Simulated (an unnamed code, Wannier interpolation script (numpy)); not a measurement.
# Pt: cost and accuracy of the Hall conductivities

Cheaper and tighter settings are run for Pt. Which results move, and what do they cost?

Calculated with the unnamed code; PBE, plane waves, spinors with spin–orbit coupling; Wannier interpolation.

## (1) Set-up

It takes space group Fm-3m (No. 225, cubic). Conventional cell: a = 3.922 Å, b = 3.922 Å, c = 3.922 Å, α = 90.00°, β = 90.00°, γ = 90.00°. Pt has 12 Pt at 2.77 Å nearest.

Structure file:

```cif
data_structure
_symmetry_space_group_name_H-M 'P 1'
_symmetry_Int_Tables_number 1
_cell_length_a 2.7731
_cell_length_b 2.7731
_cell_length_c 2.7731
_cell_angle_alpha 60.000
_cell_angle_beta 60.000
_cell_angle_gamma 60.000
_cell_volume 15.08
loop_
_atom_site_label
_atom_site_type_symbol
_atom_site_fract_x
_atom_site_fract_y
_atom_site_fract_z
_atom_site_occupancy
Pt1 Pt 0.00000 0.00000 0.00000 1
```

The cell is taken from the Crystallography Open Database. 

## (2) The state with spin–orbit coupling, the unnamed code

Without spin–orbit coupling the spin Hall conductivity of a non-magnetic crystal vanishes, so the run uses two-component states. It also sets the energy scale for the windows of the Wannier step. A path through the zone is solved too, as a test for the model.

File input.yaml:

```yaml
crystal:
  lattice:
    - [0.0, 1.9609, 1.9609]
    - [1.9609, 0.0, 1.9609]
    - [1.9609, 1.9609, 0.0]
  atoms:
    - { symbol: Pt, position: [0.0, 0.0, 0.0] }
kpoints:
  mp_grid: { grid: [7, 7, 7] }
  band_path:
    path:
      - [0.0, 0.0, 0.0]
      - [0.5, 0.0, 0.5]
      - [0.625, 0.25, 0.625]
      - [0.375, 0.375, 0.75]
      - [0.0, 0.0, 0.0]
      - [0.5, 0.5, 0.5]
    npoints: 15
scf:
  occupations: { method: fermi_dirac, width: 0.05 }
  n_extra_bands: 10
  max_iter: 120
hamiltonian:
  xc: pbe
magnetization:
  noncollinear: true
  spin_orbit: true
output:
  write_bands: true
  eigenvalues: true
checkpoint:
  write: ck
```

Started as:

```bash
$ dft run input.yaml --threads 2 --pin off --max-ram 5120MiB --backend cpu --events-out ev --progress --plain --runs-dir out
```

Numbers of over 12 decimals in the logs are rounded to 6 here.

Output:

```text
scf.n_extra_bands = 10 over 18 filled bands (N_el = 18.0): the run solves 28 bands
Engine: dft, aarch64-unknown-linux-gnu
Pseudopotentials: kind: paw_fr
Pseudopotential: Pt, paw_fr, valence charge 18, recommended cutoff 420 eV (normal), Pt.paw#standard-fr
Functional definition: PBE
  parameter kappa = 0.804
  parameter beta = 0.066725
  exchange = pbe_x(kappa = kappa, mu = beta*pi^2/3)
[...]
k-point 0: bands = [... 14 lower, 20.1747, 20.1747, 22.0043, 22.0043, 22.0043, 22.0043, 38.0378, 38.0378, ... 6 higher]
  k-point 1: bands = [... 14 lower, 20.3685, 20.3685, 21.7556, 21.7556, 22.0306, 22.0306, 39.1421, 39.1421, ... 6 higher]
  k-point 2: bands = [... 14 lower, 20.4857, 20.4857, 22.0711, 22.0711, 22.6663, 22.6663, 35.3922, 35.3922, ... 6 higher]
  k-point 19: bands = [... 14 lower, 21.6682, 21.6682, 23.6437, 23.6437, 29.2479, 29.2479, 31.2086, 31.2086, ... 6 higher]
[key lines of the parts left out:]
SCF converged after 6 iterations
Magnetization: |M| = 0.0000 μB,  M = (+0.0000, +0.0000, +0.0000) μB
Free energy (F): -12557.625020 eV
Fermi energy:    23.574631 eV
```

Run time: 2.6 s. Hardware: 2 threads of Arm Neoverse V2, shared host; peak memory 0.28 GiB.

This step gave:

* Fermi energy: 23.57 eV

The run, held to time reversal, converged; its Fermi energy lies at 23.57 eV on this program's zero.

## (3) Overlaps and projections

The dense sums are done on a tight-binding model made from this coarse mesh. The frozen window covers the Fermi energy, where the model has to be best; the outer window reaches high to give the trial orbitals states to project on.

Trial orbitals: Pt 6s, Pt 6p and Pt 5d (18 spinor functions). The windows are counted from the Fermi energy of the run before: outer to 40.8 eV above it, frozen to 2.0 eV.

input.yaml, the sections that differ from step 2:

```yaml
kpoints:
  mp_grid: { grid: [7, 7, 7] }
checkpoint:
  read: ck
output:
  wannier:
    kmesh: [5, 5, 5]
    projections:
      - { species: Pt, l: s, shell: 6 }
      - { species: Pt, l: p, shell: 6 }
      - { species: Pt, l: d, shell: 5 }
    seedname: w
    disentanglement: { window: [13.05, 64.33], frozen_window: [13.05, 25.57] }
# crystal, scf, hamiltonian, magnetization: as in step 2
```

Output:

```text
Pt: the file doesn't list 6p, so it is added from the neutral free atom; the dataset's partial waves leave at most 1.5e-2 of an orbital's norm unspanned inside its sphere
[...]
Crystal: 1 atoms, lattice volume = 15.080 Å³
Basis set: ecut = 420 eV, 283 PW (Γ)
Bands: 28, of which v1, the nominal top of the filled ones, is band 18 counted from 1 (17 counted from 0)
[...]
k-point 0: bands = [... 14 lower, 20.1747, 20.1747, 22.0043, 22.0043, 22.0043, 22.0043, 38.0378, 38.0378, ... 6 higher]
  k-point 1: bands = [... 14 lower, 20.3686, 20.3686, 21.7556, 21.7556, 22.0306, 22.0306, 39.1421, 39.1421, ... 6 higher]
  k-point 2: bands = [... 14 lower, 20.4857, 20.4857, 22.0711, 22.0711, 22.6663, 22.6663, 35.3922, 35.3922, ... 6 higher]
  k-point 19: bands = [... 14 lower, 21.6682, 21.6682, 23.6437, 23.6437, 29.2479, 29.2479, 31.2086, 31.2086, ... 6 higher]
[key lines of the parts left out:]
SCF converged after 2 iterations
Magnetization: |M| = 0.0000 μB,  M = (+0.0000, +0.0000, +0.0000) μB
Free energy (F): -12557.625020 eV
Fermi energy:    23.574641 eV
```

Elapsed: 5.1 s, on 2 threads; peak memory 0.43 GiB.

The run wrote the overlaps, projections and energies for the next step.

## (4) Sums over the zone

Now the model is summed over the zone. Several meshes show the convergence; the finer ones use the symmetry of the state to skip equivalent points.

A script picks the subspace from the projections, lowers the spread by a short descent, and takes spin and orbital operators from the orthonormalised projections. Pairs of states closer than 0.02 eV are damped in the spin and orbital sums (the key broadening serves the optics alone). Meshes are rounded to multiples of the Wannier mesh, and the results are averaged over the point group, which imposes its zeros and equalities. The tops of the windows are set anew from the energies on the Wannier mesh. The key l_leaves_out drops the listed p shells from the orbital operator. 

File berry.in:

```
seed = w
model = projections
fermi_energy = 23.57463
temperature = 100
threads = 2
electrons = 10
meshes = 35 35 35  75 75 75  110 110 110
reduce_mesh = true
outer_window = 13.05 63.50
frozen_window = 13.05 25.57
subspace_iterations = 15
spread_steps = 150
start = atomic
l_leaves_out = 2  # p shells of the metals
broadening = 0.1
bands_file = bands.tsv
path = 0 0 0  0.5 0 0.5  0.625 0.25 0.625  0.375 0.375 0.75  0 0 0  0.5 0.5 0.5
check_window = 1.5
```

Started as:

```bash
$ python berry.py berry.in
```

Output:

```text
Wannier interpolation of Berry-phase quantities

 bands 44, functions 18, k-points 125 (5 5 5), neighbours 8
 states in the outer window: 32 to 34; frozen: 10 to 12
 subspace: Omega_I = 13.9233 A^2 after 15 iterations; least singular value of the projections 7.34e-02; spread descent 14 steps; share on the trial orbitals 0.9891
 total spread 22.7549 A^2
   n      centre (A)                     spread (A^2)
   1    0.0000    0.0000    0.0000     1.5739
   2    0.0000    0.0000    0.0000     1.5739
   3    0.0000    0.0000    0.0000     1.9535
   4    0.0000    0.0000    0.0000     1.9535
   5    0.0000    0.0000    0.0000     1.9536
   6    0.0000    0.0000    0.0000     1.9536
[...]
sums are averaged over 96 operations of the point group (48 with time reversal)
 Fermi level of the model for 10 electrons at 100 K: 23.5106 eV (-64 meV from the typed one)

 bands on the path within 1.5 eV of the Fermi level: miss against the run's own, r.m.s. 34.2 meV, largest 398 meV (476 levels)
 model ready after 4 s

 anomalous Hall conductivity at the Fermi level (S/cm)
   mesh            T = 0: yz          zx          xy    |  T: yz          zx          xy       seconds   points summed
   35   35   35          0.0         0.0         0.0  |         0.0         0.0         0.0      10.7     42875
   75   75   75          0.0         0.0         0.0  |         0.0         0.0         0.0       3.9     15000
  110  110  110          0.0         0.0         0.0  |         0.0         0.0         0.0      10.1     41000
 mesh 35 35 35: spin Hall z:xy x:yz y:zx    2241.7    2241.7    2241.7; orbital    1499.7    1499.7    1499.7; Nernst   0.000   0.000   0.000
 mesh 75 75 75: spin Hall z:xy x:yz y:zx    2246.4    2246.4    2246.4; orbital    1508.9    1508.9    1508.9; Nernst   0.000   0.000   0.000
 mesh 110 110 110: spin Hall z:xy x:yz y:zx    2244.5    2244.5    2244.5; orbital    1504.0    1504.0    1504.0; Nernst   0.000   0.000   0.000
 largest part removed by the averaging on the shifted mesh 35 35 35 (noise of model and mesh): ahc 0, shc 2, ohc 6

 at the Fermi level, T = 100 K: states below 10.002, density of states 1.749 /eV a cell
[...]
plasma energies xx yy zz (eV):    7.155    7.155    7.155
[...]
spin Hall conductivity ((hbar/e) S/cm); rows current, columns field
   x         0.0        0.0        0.0
             0.0        0.0     2244.5
             0.0    -2244.5        0.0
   y         0.0        0.0    -2244.5
             0.0        0.0        0.0
          2244.5        0.0        0.0
   z         0.0     2244.5        0.0
         -2244.5        0.0        0.0
             0.0        0.0        0.0
 orbital (atom-centred) Hall conductivity ((hbar/e) S/cm); rows current, columns field
   x         0.0        0.0        0.0
             0.0        0.0     1504.0
             0.0    -1504.0        0.0
   y         0.0        0.0    -1504.0
             0.0        0.0        0.0
          1504.0        0.0        0.0
   z         0.0     1504.0        0.0
         -1504.0        0.0        0.0
             0.0        0.0        0.0
[...]
done after 29 s
```

Wall time 29 s (2 threads); peak memory 0.2 GiB.

Counting electrons on the dense mesh moves the Fermi energy by -64 meV from the typed one; the mesh and smearing of the self-consistent run and the miss of the model all enter. All sums of the script use the moved value.

The model follows the run's bands within 1.5 eV of the Fermi energy to 34 meV r.m.s. and 398 meV at worst, inside the 50 and 400 meV that were set as limits.

On the meshes from coarse to fine the spin Hall component z:xy at 100 K reads 2242, 2246 and 2244 (hbar/e) S/cm. The last step changes it by under 1 %, so at the Fermi energy the sum has settled for this model.

T = 100 K, mesh [110, 110, 110]. The spin Hall conductivity, z:xy = x:yz = y:zx by shift of the Fermi energy, zero at the neutral filling:

| shift of the Fermi energy (eV) | spin Hall conductivity, z:xy = x:yz = y:zx ((hbar/e) S/cm) |
| --- | --- |
| -1.50 | -509 |
| -1.40 | -275 |
| -1.35 | -210 |
| -1.25 | -97.8 |
| -1.20 | -42.5 |
| -1.10 | 77 |
| -1.00 | 200 |
| -0.95 | 273 |
| -0.85 | 391 |
| -0.75 | 489 |
| -0.70 | 550 |
| -0.60 | 695 |
| -0.55 | 758 |
| -0.45 | 904 |
| -0.35 | 1108 |
| -0.30 | 1257 |
| -0.20 | 1644 |
| -0.10 | 2003 |
| -0.05 | 2144 |
| 0.00 | 2244 |
| 0.05 | 2262 |
| 0.10 | 2248 |
| 0.20 | 2145 |
| 0.30 | 1999 |
| 0.35 | 1924 |
| 0.45 | 1743 |
| 0.55 | 1554 |
| 0.60 | 1471 |
| 0.70 | 1297 |
| 0.75 | 1206 |
| 0.85 | 1048 |
| 0.95 | 925 |
| 1.00 | 873 |
| 1.10 | 798 |
| 1.20 | 731 |
| 1.25 | 704 |
| 1.35 | 650 |
| 1.40 | 628 |
| 1.50 | 581 |

## (5) Self-consistent run, the unnamed code

The chain is run anew with the self-consistent mesh, the Wannier mesh and the top of the frozen window raised together, so their effects aren't told apart.

input.yaml, the sections that differ from step 3:

```yaml
kpoints:
  mp_grid: { grid: [9, 9, 9] }
  band_path:
    path:
      - [0.0, 0.0, 0.0]
      - [0.5, 0.0, 0.5]
      - [0.625, 0.25, 0.625]
      - [0.375, 0.375, 0.75]
      - [0.0, 0.0, 0.0]
      - [0.5, 0.5, 0.5]
    npoints: 15
output:
  write_bands: true
  eigenvalues: true
checkpoint:
  write: ck
# crystal, scf, hamiltonian, magnetization: as in step 3
```

Started as:

```bash
$ dft run input.yaml --threads 2 --pin off --max-ram 5120MiB --backend cpu --events-out ev --progress --plain --runs-dir out
```

Output:

```text
[...]
Crystal: 1 atoms, lattice volume = 15.080 Å³
Basis set: ecut = 420 eV, 283 PW (Γ)
Bands: 28, of which v1, the nominal top of the filled ones, is band 18 counted from 1 (17 counted from 0)
Symmetry: 48 space group operations + 48 with time reversal
[...]
k-points: 35 of 729
Projection manifold: j_resolved (fully-relativistic pseudo-atomic orbitals)
[...]
k-point 0: bands = [... 14 lower, 20.1604, 20.1604, 21.9846, 21.9846, 21.9846, 21.9846, 38.0431, 38.0431, ... 6 higher]
  k-point 1: bands = [... 14 lower, 20.2656, 20.2656, 21.8155, 21.8155, 21.9832, 21.9832, 38.7638, 38.7638, ... 6 higher]
  k-point 2: bands = [... 14 lower, 20.5493, 20.5493, 21.7068, 21.7068, 22.2531, 22.2531, 37.5220, 37.5220, ... 6 higher]
  k-point 34: bands = [... 14 lower, 21.6762, 21.6762, 23.7539, 23.7539, 29.0808, 29.0808, 31.7558, 31.7558, ... 6 higher]
[key lines of the parts left out:]
SCF converged after 6 iterations
Magnetization: |M| = 0.0000 μB,  M = (+0.0000, +0.0000, +0.0000) μB
Free energy (F): -12557.656300 eV
Fermi energy:    23.474237 eV
```

Run time: 2.5 s. Hardware: 2 threads; peak memory 0.3 GiB; 4.9 s of CPU time.

Numbers from this step:

```
Fermi energy : 23.47 eV
```

The run, held to time reversal, converged; its Fermi energy lies at 23.47 eV on this program's zero.

Against the run before, the free energy moves by -31 meV an atom.

## (6) Wannier functions

The Wannier step is made anew for this run.

Trial orbitals: Pt 6s, Pt 6p and Pt 5d (18 spinor functions). The windows are counted from the Fermi energy of the run before: outer to 40.8 eV above it, frozen to 3.0 eV.

input.yaml, the sections that differ from step 5:

```yaml
kpoints:
  mp_grid: { grid: [9, 9, 9] }
checkpoint:
  read: ck
output:
  wannier:
    kmesh: [6, 6, 6]
    projections:
      - { species: Pt, l: s, shell: 6 }
      - { species: Pt, l: p, shell: 6 }
      - { species: Pt, l: d, shell: 5 }
    seedname: w
    disentanglement: { window: [13.05, 64.23], frozen_window: [13.05, 26.47] }
# crystal, scf, hamiltonian, magnetization: as in step 5
```

Output:

```text
[...]
Crystal: 1 atoms, lattice volume = 15.080 Å³
Basis set: ecut = 420 eV, 283 PW (Γ)
Bands: 28, of which v1, the nominal top of the filled ones, is band 18 counted from 1 (17 counted from 0)
Symmetry: 48 space group operations + 48 with time reversal
[...]
k-points: 35 of 729
Projection manifold: j_resolved (fully-relativistic pseudo-atomic orbitals)
[...]
k-point 0: bands = [... 14 lower, 20.1604, 20.1604, 21.9846, 21.9846, 21.9846, 21.9846, 38.0431, 38.0431, ... 6 higher]
  k-point 1: bands = [... 14 lower, 20.2656, 20.2656, 21.8155, 21.8155, 21.9832, 21.9832, 38.7638, 38.7638, ... 6 higher]
  k-point 2: bands = [... 14 lower, 20.5493, 20.5493, 21.7068, 21.7068, 22.2531, 22.2531, 37.5220, 37.5220, ... 6 higher]
  k-point 34: bands = [... 14 lower, 21.6762, 21.6762, 23.7539, 23.7539, 29.0808, 29.0808, 31.7558, 31.7558, ... 6 higher]
[key lines of the parts left out:]
SCF converged after 2 iterations
Magnetization: |M| = 0.0000 μB,  M = (+0.0000, +0.0000, +0.0000) μB
Free energy (F): -12557.656300 eV
Fermi energy:    23.474246 eV
```

It took 8.3 s on 2 threads; peak memory 0.56 GiB; 15 s of CPU time.

The run wrote the overlaps, projections and energies for the next step.

## (7) Berry-phase sums

The script again builds its own model from the overlaps and sums it.

File berry.in:

```
seed = w
model = projections
fermi_energy = 23.47424
temperature = 100
threads = 2
electrons = 10
meshes = 36 36 36  72 72 72  108 108 108
reduce_mesh = true
outer_window = 13.05 62.47
frozen_window = 13.05 26.47
subspace_iterations = 15
spread_steps = 150
start = atomic
l_leaves_out = 2  # p shells of the metals
broadening = 0.05
bands_file = bands.tsv
path = 0 0 0  0.5 0 0.5  0.625 0.25 0.625  0.375 0.375 0.75  0 0 0  0.5 0.5 0.5
check_window = 1.5
```

Started as:

```bash
$ python berry.py berry.in
```

Output:

```text
Wannier interpolation of Berry-phase quantities

 bands 44, functions 18, k-points 216 (6 6 6), neighbours 8
 states in the outer window: 30 to 34; frozen: 10 to 12
 subspace: Omega_I = 14.6739 A^2 after 15 iterations; least singular value of the projections 7.36e-02; spread descent 16 steps; share on the trial orbitals 0.9906
 total spread 23.7861 A^2
   n      centre (A)                     spread (A^2)
   1    0.0000    0.0000    0.0000     1.6032
   2    0.0000    0.0000    0.0000     1.6032
   3    0.0000    0.0000    0.0000     2.1018
   4    0.0000    0.0000    0.0000     2.1018
   5    0.0000    0.0000    0.0000     2.1019
   6    0.0000    0.0000    0.0000     2.1019
[...]
sums are averaged over 96 operations of the point group (48 with time reversal)
 Fermi level of the model for 10 electrons at 100 K: 23.4980 eV (+24 meV from the typed one)

 bands on the path within 1.5 eV of the Fermi level: miss against the run's own, r.m.s. 12.7 meV, largest 84 meV (478 levels)
 model ready after 6 s

 anomalous Hall conductivity at the Fermi level (S/cm)
   mesh            T = 0: yz          zx          xy    |  T: yz          zx          xy       seconds   points summed
   36   36   36          0.0         0.0         0.0  |         0.0         0.0         0.0      13.4     46656
   72   72   72          0.0         0.0         0.0  |         0.0         0.0         0.0       4.3     15552
  108  108  108          0.0         0.0         0.0  |         0.0         0.0         0.0      11.2     42120
 mesh 36 36 36: spin Hall z:xy x:yz y:zx    2219.6    2219.6    2219.6; orbital    1479.6    1479.6    1479.6; Nernst   0.000   0.000   0.000
 mesh 72 72 72: spin Hall z:xy x:yz y:zx    2217.6    2217.6    2217.6; orbital    1476.0    1476.0    1476.0; Nernst   0.000   0.000   0.000
 mesh 108 108 108: spin Hall z:xy x:yz y:zx    2213.8    2213.8    2213.8; orbital    1472.4    1472.4    1472.4; Nernst   0.000   0.000   0.000
 largest part removed by the averaging on the shifted mesh 36 36 36 (noise of model and mesh): ahc 0, shc 4, ohc 6

 at the Fermi level, T = 100 K: states below 10.002, density of states 1.806 /eV a cell
[...]
plasma energies xx yy zz (eV):    7.846    7.846    7.846
[...]
spin Hall conductivity ((hbar/e) S/cm); rows current, columns field
   x         0.0        0.0        0.0
             0.0        0.0     2213.8
             0.0    -2213.8        0.0
   y         0.0        0.0    -2213.8
             0.0        0.0        0.0
          2213.8        0.0        0.0
   z         0.0     2213.8        0.0
         -2213.8        0.0        0.0
             0.0        0.0        0.0
 orbital (atom-centred) Hall conductivity ((hbar/e) S/cm); rows current, columns field
   x         0.0        0.0        0.0
             0.0        0.0     1472.4
             0.0    -1472.4        0.0
   y         0.0        0.0    -1472.4
             0.0        0.0        0.0
          1472.4        0.0        0.0
   z         0.0     1472.4        0.0
         -1472.4        0.0        0.0
             0.0        0.0        0.0
[...]
done after 35 s
```

It took 35 s on 2 threads; peak memory 0.31 GiB; 64 s of CPU time.

Counting electrons on the dense mesh moves the Fermi energy by +24 meV from the typed one; the mesh and smearing of the self-consistent run and the miss of the model all enter. All sums of the script use the moved value.

The model follows the run's bands within 1.5 eV of the Fermi energy to 13 meV r.m.s. and 84 meV at worst, inside the 50 and 400 meV that were set as limits.

On the meshes from coarse to fine the spin Hall component z:xy at 100 K reads 2220, 2218 and 2214 (hbar/e) S/cm. The last step changes it by under 1 %, so at the Fermi energy the sum has settled for this model.

## (8) Self-consistent run, the unnamed code

The chain is run anew with the self-consistent mesh, the Wannier mesh and the top of the frozen window raised together, so their effects aren't told apart.

input.yaml, the sections that differ from step 6:

```yaml
kpoints:
  mp_grid: { grid: [12, 12, 12] }
  band_path:
    path:
      - [0.0, 0.0, 0.0]
      - [0.5, 0.0, 0.5]
      - [0.625, 0.25, 0.625]
      - [0.375, 0.375, 0.75]
      - [0.0, 0.0, 0.0]
      - [0.5, 0.5, 0.5]
    npoints: 15
output:
  write_bands: true
  eigenvalues: true
checkpoint:
  write: ck
# crystal, scf, hamiltonian, magnetization: as in step 6
```

Started as:

```bash
$ dft run input.yaml --threads 2 --pin off --max-ram 5120MiB --backend cpu --events-out ev --progress --plain --runs-dir out
```

Output:

```text
[...]
Crystal: 1 atoms, lattice volume = 15.080 Å³
Basis set: ecut = 420 eV, 283 PW (Γ)
Bands: 28, of which v1, the nominal top of the filled ones, is band 18 counted from 1 (17 counted from 0)
Symmetry: 48 space group operations + 48 with time reversal
[...]
k-points: 72 of 1728
Projection manifold: j_resolved (fully-relativistic pseudo-atomic orbitals)
[...]
k-point 0: bands = [... 14 lower, 20.1604, 20.1604, 21.9850, 21.9850, 21.9850, 21.9850, 38.0421, 38.0421, ... 6 higher]
  k-point 1: bands = [... 14 lower, 20.2111, 20.2111, 21.8832, 21.8832, 21.9772, 21.9772, 38.4658, 38.4658, ... 6 higher]
  k-point 2: bands = [... 14 lower, 20.4296, 20.4296, 21.6889, 21.6889, 22.0550, 22.0550, 39.2051, 39.2051, ... 6 higher]
  k-point 71: bands = [... 14 lower, 21.5319, 21.5319, 23.9865, 23.9865, 30.5586, 30.5586, 30.9282, 30.9282, ... 6 higher]
[key lines of the parts left out:]
SCF converged after 7 iterations
Magnetization: |M| = 0.0000 μB,  M = (+0.0000, +0.0000, +0.0000) μB
Free energy (F): -12557.646606 eV
Fermi energy:    23.497467 eV
```

The job ended after 3.8 s (2 threads; peak memory 0.33 GiB).

This step gave:

| Item | Value |
| --- | --- |
| Fermi energy | 23.50 eV |

The run, held to time reversal, converged; its Fermi energy lies at 23.50 eV on this program's zero.

Against the run before, the free energy moves by 9.7 meV an atom.

(Part 1 of 2 ends here.)

[Logs and program files are shortened in this print: banners, set-up blocks, solver, clock and traceback lines can be left out without a mark of their own.]

[Logs are printed without paths, hosts, clocks, repeated set-up lines and the standing remarks that a program may print on its own settings, such as how far it seeks lower states.]

[Hosts, paths, dates, database ids (printed as entryN), source tags and the programs' standing remarks are cut or masked in the printed files.]

[Where a cell is said to come from a database of computed structures, the database is the Materials Project.]

[Lattice constants of own cells that a recipe calls measured were typed without a cited source.]
